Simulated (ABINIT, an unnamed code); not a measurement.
# CuCl (Nantokite): one start, several treatments of the self-energy, part 2 of 2

Aim: compare treatments of exchange, screening and correlation for the gap of CuCl (Nantokite).

ABINIT 10.8.3; PBE and many-body steps on it, plane waves. Known limits of the many-body steps: not at the basis limit; d shell near the gap, gap tends to lie low; coarse k mesh.

So far. Step 4 (G0W0, Godby-Needs plasmon pole): The gap on the mesh goes from 0.53 eV to 1.19 eV, a correction of +0.66 eV. Step 5 (G0W0, Engel-Farid plasmon pole): Against G0W0 in ABINIT (6×6×6 mesh, 157 bands, screening to 212.2 eV, Godby-Needs plasmon pole), the gap moves by −0.135 eV.

The database entry behind the starting cell differs from later determinations by our own check (0.1 to 0.3 % short, probably kX units), so it need not match the best structure at ambient conditions.

In doubt: a PseudoDojo file used here is known to give poor structures and forces, which bears on pressures, cells, forces and phonons.

**6. G0W0, Hybertsen-Louie plasmon pole**

Level of this step: G0W0 on PBE, plane waves, norm-conserving pseudopotentials (ABINIT).

run.abi reads:

```
acell 3*1.0 Angstrom
rprim 
  -0.000000000000 2.702850000000 2.702850000000
  2.702850000000 -0.000000000000 2.702850000000
  2.702850000000 2.702850000000 -0.000000000000
ntypat 2
znucl 29 17
natom 2
typat 1 2
xred 
  0.000000000000 0.000000000000 0.000000000000
  0.250000000000 0.250000000000 0.250000000000
pp_dirpath "pseudos"
pseudos "Cu.upf, Cl.upf"
ecut 42
ngkpt 6 6 6
nshiftk 1
shiftk 0 0 0
kptopt 1
chksymbreak 0
istwfk *1
occopt 1
irdwfk 1
optdriver 4
nband 157
gwcalctyp 0
ecutsigx 42
symsigma 1
nkptgw 1
kptgw 
  0.0000000000 0.0000000000 0.0000000000
bdgw 
  11 17
ecuteps 7.8
irdscr 1
ppmodel 2
indata_prefix "in"
outdata_prefix "out"
tmpdata_prefix "tmp"
```

Command:

```console
$ OMP_NUM_THREADS=1 mpirun -n 8 abinit run.abi > log
```

What it wrote:

```text
.Version 10.8.3 of ABINIT. v10.8.2 released Aug 2026.

 Symmetries : space group F-4 3 m (#216); Bravais cF (face-center cubic)
[... echo of the input left out ...]
== DATASET  1 ==================================================================
-   mpi_nproc: 8, omp_nthreads: 1 (-1 if OMP is not activated)

--- !DatasetInfo
iteration_state: {dtset: 1, }
dimensions: {natom: 2, nkpt: 16, mband: 157, nsppol: 1, nspinor: 1, nspden: 1, mpw: 3490, }
cutoff_energies: {ecut:  42.0, pawecutdg:  -1.0, }
[...]
15  11.118 -11.252  -6.005  -5.105   0.873  -0.146 -11.128   0.124  11.242
       16  11.118 -11.252  -6.005  -5.105   0.873  -0.146 -11.128   0.124  11.242
       17  11.118 -11.252  -6.005  -5.105   0.873  -0.146 -11.128   0.124  11.242

== END DATASET(S) ==============================================================
================================================================================

 -outvars: echo values of variables after computation  --------
           etotal      0.0000000000E+00
            nband         157
             nkpt          16
          spgroup         216
 [... the other variables as echoed above ...]

 Calculation completed.
```

This step gave:

```
G0W0 gap on the points computed              : 1.264 eV
starting gap on the mesh                     : 0.5332 eV
k of the valence top                         : 0, 0, 0
k of the conduction bottom                   : 0, 0, 0
least direct G0W0 gap on the computed points : 1.264 eV
```

Against G0W0 in ABINIT (6×6×6 mesh, 157 bands, screening to 212.2 eV, Godby-Needs plasmon pole), the gap moves by +0.072 eV.

**7. One-shot Hartree-Fock**

This step: one-shot Hartree-Fock on PBE, plane waves, norm-conserving pseudopotentials.

Edit run.abi of step 6 so:

```diff
@@ -24,4 +24,4 @@
 optdriver 4
-nband 157
-gwcalctyp 0
+nband 17
+gwcalctyp 5
 ecutsigx 42
@@ -33,5 +33,4 @@
   11 17
-ecuteps 7.8
-irdscr 1
-ppmodel 2
+ixc_sigma 40
+fftgw 31
 indata_prefix "in"
```

What it wrote:

```text
.Version 10.8.3 of ABINIT. v10.8.2 released Aug 2026.

 Symmetries : space group F-4 3 m (#216); Bravais cF (face-center cubic)
[... echo of the input left out ...]
== DATASET  1 ==================================================================
-   mpi_nproc: 8, omp_nthreads: 1 (-1 if OMP is not activated)

--- !DatasetInfo
iteration_state: {dtset: 1, }
dimensions: {natom: 2, nkpt: 16, mband: 17, nsppol: 1, nspinor: 1, nspden: 1, mpw: 3490, }
cutoff_energies: {ecut:  42.0, pawecutdg:  -1.0, }
[...]
15  11.118 -11.252  -6.005   0.000   1.000   0.000  -6.005   5.247  16.365
       16  11.118 -11.252  -6.005   0.000   1.000   0.000  -6.005   5.247  16.365
       17  11.118 -11.252  -6.005   0.000   1.000   0.000  -6.005   5.247  16.365

== END DATASET(S) ==============================================================
================================================================================

 -outvars: echo values of variables after computation  --------
           etotal      0.0000000000E+00
            nband          17
             nkpt          16
          spgroup         216
 [... the other variables as echoed above ...]

 Calculation completed.
```

Numbers from this step:

| Quantity | Value |
| --- | --- |
| quasiparticle gap on the points computed | 11.69 eV |
| starting gap on the mesh | 0.5332 eV |
| k of the valence top | 0, 0, 0 |
| k of the conduction bottom | 0, 0, 0 |
| least direct quasiparticle gap on the computed points | 11.69 eV |

Against G0W0 in ABINIT (6×6×6 mesh, 157 bands, screening to 212.2 eV, Godby-Needs plasmon pole), the gap moves by +10.501 eV.

**8. Side by side**

| run | mesh | bands | screening cutoff (eV) | DFT gap (eV) | gap on the mesh (eV) | direct (eV) | ε∞ used |
| --- | --- | --- | --- | --- | --- | --- | --- |
| G0W0, Godby-Needs plasmon pole | 6×6×6 | 157 | 212.2 | 0.533 | 1.192 | 1.192 | 7.78 |
| G0W0, Engel-Farid plasmon pole | 6×6×6 | 157 | 212.2 | 0.533 | 1.057 | 1.057 | 7.78 |
| G0W0, Hybertsen-Louie plasmon pole | 6×6×6 | 157 | 212.2 | 0.533 | 1.264 | 1.264 | 7.78 |
| one-shot Hartree-Fock | 6×6×6 | - | - | 0.533 | 11.693 | 11.693 | - |

**9. Outcome**

| Quantity | Value |
| --- | --- |
| G0W0, Godby-Needs plasmon pole | 1.192 eV |
| G0W0, Engel-Farid plasmon pole | 1.057 eV |
| G0W0, Hybertsen-Louie plasmon pole | 1.264 eV |
| one-shot Hartree-Fock | 11.693 eV |
| known limits | not at the basis limit; d shell near the gap, gap tends to lie low; coarse k mesh |

**Reading.** G0W0, Engel-Farid plasmon pole: −0.135 eV against G0W0, Godby-Needs plasmon pole. G0W0, Hybertsen-Louie plasmon pole: +0.072 eV against G0W0, Godby-Needs plasmon pole. One-shot Hartree-Fock: +10.501 eV against G0W0, Godby-Needs plasmon pole. Bare exchange alone opens the gap to 11.69 eV; against G0W0, correlation takes back 10.50 eV. Bands and cutoff are finite, so the gap is not at the basis limit. The miss can reach some tenths of an eV and take either sign; the mesh is an error of its own. In the G0W0 runs levels were corrected at 1 k point alone, so a gap called «on the mesh» is the least over those, and an edge elsewhere would be missed. The 6×6×6 mesh is coarse for this cell, which bears on the long-range parts of exchange and screening. A d shell, filled or nearly so, lies near the gap. One-shot GW converges very slowly in bands there, not always from below, and on a semilocal start the gap tends to come out low; starts rich in exact exchange can overshoot instead.

[Paths, hosts, dates, memory and timing lines, banners, echoed tables and standing remarks are left out of the program output.]

[Logs are printed without paths, hosts, clocks, repeated set-up lines and the standing remarks that a program may print on its own settings, such as how far it seeks lower states.]

[Runs of the session that timed out or met a known fault of the program may be left out.]

[Hosts, paths, dates, database ids (printed as entryN), source tags and the programs' standing remarks are cut or masked in the printed files.]

[G0W0 gaps are taken among the corrected bands and points alone; a level outside them can change the order at an edge.]

[Where the unnamed code stands beside ABINIT at settings called matched, ABINIT's density can come from a denser mesh and the files from another edition; pairs whose starting gaps differed by over 0.03 eV were left out, so agreement reads better than it is.]
